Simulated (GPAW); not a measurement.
Computed results, one entry a study. Some values are withheld and marked by numbers in brackets.

Bi2SO2 (Pnnm): one start, several treatments of the self-energy. It takes space group Pnnm (No. 58, orthorhombic). Conventional cell: a = 3.877 Å, b = 11.964 Å, c = 3.843 Å, α = 90.00°, β = 90.00°, γ = 90.00°. Nearest to Bi lie 4 O at 2.24 to 2.38 Å and 2 S at 3.05 Å. Nearest to S lie 4 Bi at 3.05 Å. Nearest to O lie 4 Bi at 2.24 to 2.38 Å. Farther neighbours and most contacts between anions are not listed. The calculation used DFT, LDA, plane waves, PAW (and 1 further level or step) in GPAW 26.7.0, with cutoff 600 eV, GPAW PAW setups 1.2.1 data release, 4×1×4 k-mesh, nbands 222 in one of its runs. The G0W0, Godby-Needs plasmon pole is [1]. The G0W0 with rALDA vertex is 1.223 eV. The known limits are not at the basis limit; no spin-orbit coupling; coarse k mesh. It took 3 runs, 35 min in all on 4 MPI ranks of Intel Xeon 6975P-C (Granite Rapids), shared host (the runs of this entry). The cell and positions are those that the Materials Project relaxed with its own functionals (PBE, PBE+U or r2SCAN), kept fixed. Limits: no spin-orbit coupling. Bands and cutoff are finite, so the gap is not at the basis limit. The miss can reach some tenths of an eV and take either sign; the mesh is an error of its own. Mesh or cutoff lie under what a gap needs, so these runs test behaviour and cost; their gaps are not to be quoted.

**Question.** What are the withheld values?

[1] G0W0, Godby-Needs plasmon pole (Bi2SO2): 1.090 eV. With the rALDA kernel as a vertex the gap is 0.99 eV (in the polarisability), 1.29 eV (in the self-energy) and 1.20 eV (in both), against 1.09 eV without.

[Runs of the session that timed out or met a known fault of the program may be left out.]

[Hosts, paths, dates, database ids (printed as entryN), source tags and the programs' standing remarks are cut or masked in the printed files.]
